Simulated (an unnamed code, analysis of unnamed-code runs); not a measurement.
# V_Ta in LiTaF6 (R-3), charge 0, part 2 of 2

Aim: the structure, spin and electronic states of V_Ta in LiTaF6 (R-3) with charge 0. The model is a cell of 64 host atoms with 1 Ta taken out.

unnamed code; plane-wave PAW DFT, PBEsol; relaxation and single points of a defect supercell.

So far: Set-up; Relaxation, PBEsol.

### 2. Relaxation, PBEsol (continued)

Level of this step: plane-wave PAW DFT, PBEsol; relaxation of all atoms of a defect supercell (unnamed code).

Relaxation path (22 of 28):

```tsv
step	energy less that of the first step (eV)	largest force component (eV/Å)
1	0.0000	2.3601
2	-1.1116	0.9477
4	-2.4729	0.9229
5	-2.7563	0.4521
6	-2.9429	0.4480
7	-3.0802	0.3154
9	-3.3164	0.3006
10	-3.4511	0.4349
11	-3.6045	0.3112
13	-3.9321	0.9006
14	-4.2048	0.4311
15	-4.3594	0.5078
16	-4.6994	1.0235
18	-5.0543	0.5880
19	-5.1940	0.5615
20	-5.2135	0.6599
22	-5.2952	0.1367
23	-5.3078	0.0496
24	-5.3174	0.0302
25	-5.3163	0.0766
27	-5.3209	0.0146
28	-5.3210	0.0048
```

Relaxation step 25 was tried and not accepted.

The atoms that moved most (Å, from the sites as typed, ahead of the random displacement, the mean shift of all atoms taken out):

```tsv
atom	dx	dy	dz	length
F36	-1.629	-0.975	-0.127	1.903
F31	1.628	0.976	0.127	1.903
F46	-0.263	-0.534	0.128	0.609
F19	0.262	0.531	-0.131	0.606
F13	0.519	-0.033	-0.135	0.538
F56	-0.518	0.033	0.139	0.537
F23	-0.179	0.095	-0.187	0.276
F44	0.179	-0.095	0.185	0.274
```

The largest force component ends at 0.0048 eV/Å, within the tolerance of 0.01 eV/Å. The energy fell by 5.32 eV, counted from the randomly displaced start.

The atoms nearest to the centre after the run:

```tsv
atom	distance (Å)
F31	1.271
F36	1.279
F56	2.087
F46	2.087
F13	2.091
F19	2.094
Li41	3.931
Li49	3.933
Li9	3.938
Li17	3.939
```

Among the atoms that came to bonding distance: F46–F31 1.66 Å (from 2.70); F56–F31 1.66 Å (from 2.70); F13–F36 1.66 Å (from 2.70).

### 3. Single point

This run also reports how far each state near the gap is spread, and the spin density at the nuclei.

File q0_M1.point/input.yaml:

```yaml
crystal:
  checkpoint: "../q0_M1.relax_smeared.run"
  host: checkpoint
basis:
  ecutwfc: 420
  xc_grid: 2
hamiltonian:
  xc: pbesol
kpoints:
  mp_grid: { grid: [1, 1, 1] }
magnetization:
  spin_polarized: true
  initial_magnetization: 1
  spin_locking: { lock_magnetization: hard }
scf:
  occupations: { method: fermi_dirac, width: 0.01 }
  max_iter: 80
output:
  forces: true
  eigenvalues: true
  charged_corrections:
    epsilon: 2.05
    static_epsilon: 6.02
    defect_position: [0.5, 0.5, 0.5]
  eigenstates: { localisation: true }
  populations: true
  efg: {}
  band_densities: [{ bands: [v1, v1] }, { bands: [c1, c1] }]
  write_density: true
  write_potential: true
  volumetric_format: npy
  elf: true
checkpoint:
  read: "../q0_M1.relax_smeared.run"
  write: "../q0_M1.point.run"
  compress: false
  write_wavefunctions: false
  write_every: 100000
```

On the command line:

```bash
$ dft run input.yaml --threads 4 --pin off --max-ram 7536MiB --backend cpu --events-out ev --progress --plain --runs-dir out
```

Numbers of over 12 decimals in the logs are rounded to 6 here.

Log:

```text
[...]
crystal.checkpoint: the structure is that of <dir>, a `relax` run, at its step 28: its result, under pbesol at a charge of 0 e; 63 atoms read, 0 with a starting moment; crystal.structure_sha256 for this input is
Ta: output.efg is read without spin–orbit coupling, which moves field gradients at and beside such atoms by some per cent and up to a factor of two; PAW files take it under magnetization.noncollinear and magnetization.spin_orbit
[...]
Crystal: 63 atoms, lattice volume = 974.976 Å³
Basis set: ecut = 420 eV, 19063 PW (Γ), exchange–correlation on 150×150×150 points (8 copies of the dense FFT grid, shifted against one another)
Bands: 289, of which v1, the nominal top of the filled ones, is band 226 counted from 1 (225 counted from 0)
Symmetry: 1 space group operations
[...]
k-points: 1
[...]
Stability of the state it starts from, as read at its close in the collinear treatment: not read negative (Ritz values of 1 − χ₀K, real part plus size of imaginary part, from 1.0 to 1.1, by its mixing steps under no symmetry); [...]
Starting moments: Σ|m| = 1 μB on 63 of 63 sites; this step starts from the density that it was given
[...]
SCF iter   1: F=—  HF=-108742.877914 eV  |F-HF|=—  |Δ(HF+E_count)|=         —  Δρ=2.96e-7 (↑1.55e-7 ↓2.96e-7)  dr2=1.85e-9  dr2_m=1.12e-10  M=1.000 μB ∫|m|=1.073 μB  β_m=0.30  ethr=1.30e-12  ⟨swp⟩=3.0  Hψ=1442  notcnv=0
[...]
SCF iter   2: F=-108742.877914 eV  HF=-108742.877914 eV  |F-HF|=1.28e-9  |Δ(HF+E_count)|=    0.00e0  Δρ=2.83e-7 (↑1.39e-7 ↓2.83e-7)  dr2=1.52e-9  dr2_m=8.82e-11  M=1.000 μB ∫|m|=1.073 μB  ethr=1.00e-12  ⟨swp⟩=6.5  Hψ=2313  notcnv=0
SCF 1 converged in 2 iterations: F = -108742.877914 eV  dr2 = 1.52e-9
[...]
WARN: The input density's exchange-correlation potential varies sharply where the density is thin. Do not read a vacuum level from v_tot or v_xc, or from such a field of the output density. [...]
SCF converged after 2 iterations
[...]
Magnetization: 1.0000 μB (226.0000 up, 225.0000 down)
Absolute magnetization: 1.0747 μB (∫|ρ↑−ρ↓|, with the PAW one-centre terms)
[...]
Per-site moments (μB) at R_I (Å): [(3.21914389801615e-7, 0.832621), (-1.4000241156634539e-6, 0.784497), (1.7985095101478695e-6, 0.785929), [... 60 left out ...]
Free energy (F): -108742.877914 eV
[...]
Internal energy: -108742.877914 eV  (E = F + TS)
E sigma→0 (E₀):  -108742.877914 eV
Fermi energy:    -0.119644 (↑ 0.904944, ↓ -0.119644) eV
[...]
--- Forces (eV/Å), atoms counted from 1 ---
  atom   1  Li     0.00002995     0.00001454     0.00004886
  atom   2  Ta     0.00204735     0.00014202     0.00113980
  [... 6 atoms left out ...]
  atom   9  Li     0.00007684     0.00101707     0.00039650
  [... 3 atoms left out ...]
  atom  13  F      0.00049147     0.00096375     0.00118517
  [... 3 atoms left out ...]
  atom  17  Li     0.00030249    -0.00029248     0.00064549
  [... 1 atom left out ...]
  atom  19  F      0.00181111    -0.00033876     0.00091356
  [... 11 atoms left out ...]
  atom  31  F     -0.00087945    -0.00002581    -0.00031172
  [... 4 atoms left out ...]
  atom  36  F     -0.00209438    -0.00124650     0.00000079
  [... 4 atoms left out ...]
  atom  41  Li    -0.00116670    -0.00035670     0.00063873
  [... 4 atoms left out ...]
  atom  46  F      0.00006351     0.00092204    -0.00057186
  [... 2 atoms left out ...]
  atom  49  Li    -0.00059307    -0.00114702     0.00047106
  [... 6 atoms left out ...]
  atom  56  F      0.00076991     0.00021552    -0.00024831
  [... 7 atoms left out ...]
  max |Σ_I F_I| component: 2.50e-5 eV/Å
--- PAW observables at the nuclei: V_zz in 10²¹ V/m², potentials from the cell's mean, atoms counted from 1 ---
  [... 16 lines on atoms farther from the defect left out ...]
  atom   9  Li V_zz =    -0.028276   η = 0.4622   by run symmetry: allowed
            electrostatic potential = -165.189105 V   contact ρ = 92.845109 e/Å³   contact ρ_s (e/Å³): all electrons +0.000274, valence +0.000284
  [... 6 lines on atoms farther from the defect left out ...]
  atom  13  F  V_zz =   +25.019150   η = 0.5760   by run symmetry: allowed
[...]
atom  17  Li V_zz =    -0.028403   η = 0.4421   by run symmetry: allowed
[...]
atom  19  F  V_zz =   +25.393739   η = 0.5545   by run symmetry: allowed
[...]
atom  31  F  V_zz =   +52.589611   η = 0.2566   by run symmetry: allowed
[...]
atom  36  F  V_zz =   +52.590006   η = 0.2567   by run symmetry: allowed
[...]
atom  41  Li V_zz =    -0.028479   η = 0.4359   by run symmetry: allowed
[...]
atom  46  F  V_zz =   +25.077554   η = 0.5725   by run symmetry: allowed
[...]
atom  49  Li V_zz =    -0.028168   η = 0.4722   by run symmetry: allowed
[...]
atom  56  F  V_zz =   +25.334043   η = 0.5570   by run symmetry: allowed
[...]
--- Band table (eV) ---
[...]
--- Löwdin populations: 63 sites ---
  site symbol       q [e]    m [muB]
     0     Li      2.2404    -0.0000
     1     Ta     10.9160    -0.0000
  [... 6 atoms left out ...]
     8     Li      2.2383    -0.0004
  [... 3 atoms left out ...]
    12      F      7.2127     0.1814
  [... 3 atoms left out ...]
    16     Li      2.2384    -0.0004
  [... 1 atom left out ...]
    18      F      7.2124     0.1758
  [... 11 atoms left out ...]
    30      F      6.9637     0.1386
  [... 4 atoms left out ...]
    35      F      6.9637     0.1387
  [... 4 atoms left out ...]
    40     Li      2.2384    -0.0004
  [... 4 atoms left out ...]
    45      F      7.2126     0.1803
  [... 2 atoms left out ...]
    48     Li      2.2383    -0.0004
  [... 6 atoms left out ...]
    55      F      7.2126     0.1767
  [... 7 atoms left out ...]
  spilling = 0.003566 (of n_electrons = 451.000000)
--- Band densities, each state counted as filled ---
  window                                       electrons  max residual (eV)  cut levels
  bands: [v1, v1]                    1.000000 + 1.000000             2.0e-5           0
  bands: [c1, c1]                    1.000000 + 1.000000             1.8e-5           0
```

Run time: 16 s. Hardware: 4 threads of Arm Neoverse V2, shared host; peak memory 1.8 GiB.

From eigenstates.tsv, first k-point; energies on the run's zero. The participation number counts the atoms that a state is spread over, of 63; bands count from 0.

```tsv
spin	band	energy (eV)	occupation	participation	largest share on	share
down	219	-1.149	1.00	5.0	F19	0.23
down	220	-1.073	1.00	5.7	F13	0.21
down	221	-0.777	1.00	6.0	F19	0.22
down	222	-0.763	1.00	4.6	F56	0.28
down	223	-0.467	1.00	6.3	F56	0.17
down	224	-0.303	1.00	6.2	F13	0.17
down	225	0.064	0.00	6.3	F13	0.17
down	226	2.479	0.00	6.0	F31	0.22
down	227	2.554	0.00	6.0	F36	0.22
down	228	4.803	0.00	4.4	Ta2	0.45
down	229	4.807	0.00	4.1	Ta2	0.47
up	220	-1.300	1.00	6.4	F46	0.22
up	221	-1.281	1.00	7.6	F56	0.17
up	222	-1.230	1.00	5.8	F46	0.21
up	223	-0.619	1.00	6.3	F56	0.16
up	224	-0.536	1.00	6.4	F56	0.17
up	225	-0.489	1.00	6.2	F19	0.17
up	226	2.299	0.00	6.0	F31	0.22
up	227	2.368	0.00	6.0	F36	0.22
up	228	4.803	0.00	4.4	Ta2	0.45
up	229	4.807	0.00	4.1	Ta2	0.47
up	230	4.838	0.00	9.3	Ta10	0.20
```

Under PBEsol at the zone centre alone, the highest filled state is spin down, spread over 6 of 63 atoms, and the lowest empty one, 0.37 eV above it, is spin down, spread over 6 of 63 atoms.

Löwdin populations of the atoms near the centre, and their excess over far atoms of the same element, which can also hold differences between inequivalent host sites (the log counts sites from 0):

```tsv
atom	distance from the centre (Å)	electrons	excess
F31	1.27	6.964	-0.471
F36	1.28	6.964	-0.471
F56	2.09	7.213	-0.222
F46	2.09	7.213	-0.222
F13	2.09	7.213	-0.222
F19	2.09	7.212	-0.222
Li41	3.93	2.238	-0.002
Li49	3.93	2.238	-0.002
```

The largest moments in the atoms' spheres: F13 0.16, F46 0.16, F56 0.15, F19 0.15, F36 0.13, F31 0.13 μB.

Isotropic hyperfine couplings from the contact spin densities (Fermi contact term with core polarisation, no dipolar part), the largest:

```tsv
atom	isotope	distance from the centre (Å)	contact spin density (e/Å³)	A (MHz)
F13	19F	2.09	0.0347	21.6
F46	19F	2.09	0.0343	21.4
F56	19F	2.09	0.0318	19.9
F19	19F	2.09	0.0315	19.6
F31	19F	1.27	-0.0177	-11.0
F36	19F	1.28	-0.0177	-11.0
F44	19F	4.66	0.00429	2.7
F15	19F	4.67	0.00422	2.6
F23	19F	4.66	0.00412	2.6
F52	19F	4.66	0.00403	2.5
```

Spin density in the ac plane at fractional y = 0.500, through the centre, with atoms of Ta and F within 0.45 Å of it.

Ten even steps from '_' (0.00 e/Å³) to '@' (0.25 e/Å³), each cell a mean:
```
______________________________________________________________
______________________________________________________________
______________________________________________________________
______________________________________________________________
______________________________________________________________
______________________________________________________________
______________________________________________________________
______________________________________________________________
______________________________________________________________
______________________________________________________________
________________________________..==----______________________
________________________::::______++%%..______________________
______________________..--@@--______..________________________
________________________::....________________________________
______________________________________________________________
______________________________________________________________
______________________________________________________________
______________________________________________________________
______________________________________________________________
______________________________________________________________
______________________________________________________________
______________________________________________________________
______________________________________________________________
______________________________________________________________
```
Columns run along a (11.1 Å), rows up along c (11.1 Å). Atoms in or near the plane, at fractional coordinates: Ta at (0.00, 0.00), Ta at (0.00, 0.50), F at (0.58, 0.53), F at (0.42, 0.47), Ta at (0.50, 0.00).

Electrostatic potential energy in the ac plane at fractional y = 0.500, through the centre, with atoms of Ta and F within 0.45 Å of it. With pseudopotentials it is smooth inside the atoms' cores, unlike the true potential.

Ten even steps from '_' (-48 eV) to '@' (9 eV), each cell a mean:
```
____::**%%@@@@@@@@@@@@@@%%**::______==##@@@@@@@@@@@@@@@@##==__
::::--**%%@@@@@@@@@@@@@@@@%%**--::::==##%%@@@@@@@@@@@@@@@@##++
##****##%%@@@@@@@@@@@@@@@@@@%%%%##**##%%@@@@@@@@@@@@@@@@@@@@%%
@@@@%%%%@@@@@@@@@@@@@@@@@@@@@@@@@@%%%%@@@@@@@@@@@@@@@@@@@@@@@@
@@@@@@@@@@@@@@@@@@@@@@@@@@@@@@@@@@@@@@@@@@@@@@@@@@@@@@@@@@@@@@
@@@@@@@@@@@@@@@@@@@@@@@@@@@@@@@@@@@@@@@@@@@@@@@@@@@@@@@@@@@@@@
@@@@@@@@@@@@@@@@@@@@@@@@@@@@@@@@@@@@@@@@@@@@@@@@@@@@@@@@@@@@@@
@@@@@@@@@@@@@@@@@@@@@@@@@@@@@@@@@@@@@@@@@@@@@@@@@@@@@@@@@@@@@@
@@@@@@@@@@@@@@@@@@@@@@@@@@@@@@@@@@@@@@@@@@@@@@@@@@@@@@%%%%%%%%
**%%@@@@@@@@@@@@@@@@@@@@@@@@@@@@%%++**%%@@@@@@@@@@@@%%##**++++
..==##@@@@@@@@@@@@@@@@@@@@@@@@@@##::__==%%@@@@@@@@@@%%##==..__
____==##@@@@@@@@@@@@@@++==##@@@@@@++::::**@@@@@@@@@@@@%%++____
____::**%%@@@@@@@@@@@@==....++@@@@@@%%##%%@@@@@@@@@@@@@@##==__
::::--**%%@@@@@@@@@@@@%%==..--@@@@@@@@@@@@@@@@@@@@@@@@@@@@##++
##****##%%@@@@@@@@@@@@@@@@%%%%@@@@@@@@@@@@@@@@@@@@@@@@@@@@@@%%
@@@@%%%%@@@@@@@@@@@@@@@@@@@@@@@@@@@@@@@@@@@@@@@@@@@@@@@@@@@@@@
@@@@@@@@@@@@@@@@@@@@@@@@@@@@@@@@@@@@@@@@@@@@@@@@@@@@@@@@@@@@@@
@@@@@@@@@@@@@@@@@@@@@@@@@@@@@@@@@@@@@@@@@@@@@@@@@@@@@@@@@@@@@@
@@@@@@@@@@@@@@@@@@@@@@@@@@@@@@@@@@@@@@@@@@@@@@@@@@@@@@@@@@@@@@
@@@@@@@@@@@@@@@@@@@@@@@@@@@@@@@@@@@@@@@@@@@@@@@@@@@@@@@@@@@@@@
@@@@@@@@@@@@@@@@@@@@@@@@%%%%%%%%@@@@@@@@@@@@@@@@@@@@@@%%%%%%%%
**%%@@@@@@@@@@@@@@@@@@%%##++==++##%%@@@@@@@@@@@@@@@@%%##**++++
..==##@@@@@@@@@@@@@@@@%%**::____--**%%@@@@@@@@@@@@@@%%##==..__
____==##@@@@@@@@@@@@@@%%**::______::**%%@@@@@@@@@@@@@@%%++____
```
Columns run along a (11.1 Å; values clipped at the 3rd and 97th percentile), rows up along c (11.1 Å). Atoms in or near the plane, at fractional coordinates: Ta at (0.00, 0.00), Ta at (0.00, 0.50), F at (0.58, 0.53), F at (0.42, 0.47), Ta at (0.50, 0.00).

ELF in the ac plane at fractional y = 0.500, through the centre, with atoms of Ta and F within 0.45 Å of it. It is the smooth field of the valence electrons, not physical close to the nuclei.

Ten even steps from '0' (0.00) to '9' (0.87), each cell a mean:
```
4672100000011265584110000001147
6751122000024325763122100012213
1111012100025541111012210001221
0233100000002331001100000000000
0134300000000000001100000000000
0012210000000000000000000001000
0000000000000000000000000013210
0000000000000001100000000002420
0111000000000000111000011101221
1123100000110003666410002321133
7412100003675203887872000121487
2741000004999840599996100000373
4672110002798894048997200001147
6751132000267786101343100012213
1111122100012442100000000002221
0132100100000010000000000000000
0133200000000001000000000000000
0012200000000000000000000011000
0000000000010000000000000023310
0000000000011100111000000013430
0111000011001101354200001101221
1123100012211232245410002210133
7412100001212687522210000111487
2741000000001661562000000000373
```
Columns run along a (11.1 Å), rows up along c (11.1 Å). Atoms in or near the plane, at fractional coordinates: Ta at (0.00, 0.00), Ta at (0.00, 0.50), F at (0.58, 0.53), F at (0.42, 0.47), Ta at (0.50, 0.00).

### 4. Results

| Item | Value |
| --- | --- |
| charge | 0 |
| total moment | 1.00 μB, locked in the input |
| energy gained in the first finished relaxation of this state as set up | 5.32 eV, from the randomly displaced start |
| largest displacement from the ideal sites | 1.90 Å |
| atoms nearest to the centre | F 1.27, F 1.28, F 2.09, F 2.09, F 2.09, F 2.09 Å |
| highest filled state at the first k-point | spin down, spread over 6 of 63 atoms |
| lowest empty state at the first k-point | 0.37 eV above it, spin down, spread over 6 of 63 atoms |
| largest moment in an atom's sphere | 0.16 μB on F13; 3 others come within a tenth of that |
| largest contact hyperfine coupling | 22 MHz (19F, F13) |

At charge 0 the cell relaxes by 5.32 eV from its start (a figure that depends in part on that start) in its first finished relaxation; after the last one (PBEsol) atoms stand up to 1.90 Å from the ideal sites; at the first k-point the highest filled state is spread over 6 of 63 atoms and the lowest empty one lies 0.37 eV above it. The energy fell by 5.321 eV from the randomly displaced start; against the sites as typed, F36 ends farthest off, by 1.90 Å, once the mean shift is taken out. Keep in mind: sampling at the zone centre alone can move energies of charged and open-shell states by tenths of an eV or more in cells of this size; PBEsol makes the gap too small and tends to spread out bound carriers; spin–orbit coupling, which can matter with heavy atoms, is left out.

[Logs are printed without paths, hosts, clocks, repeated set-up lines and the standing remarks that a program may print on its own settings, such as how far it seeks lower states.]

[Hosts, paths, dates, database ids (printed as entryN), source tags and the programs' standing remarks are cut or masked in the printed files.]

[A defect's name tells the site on which it was built; relaxed atoms can leave that site.]

[For some hosts the program warned that the k-mesh of the response run may be too coarse for force constants and the static dielectric constant; such warnings are not shown here.]
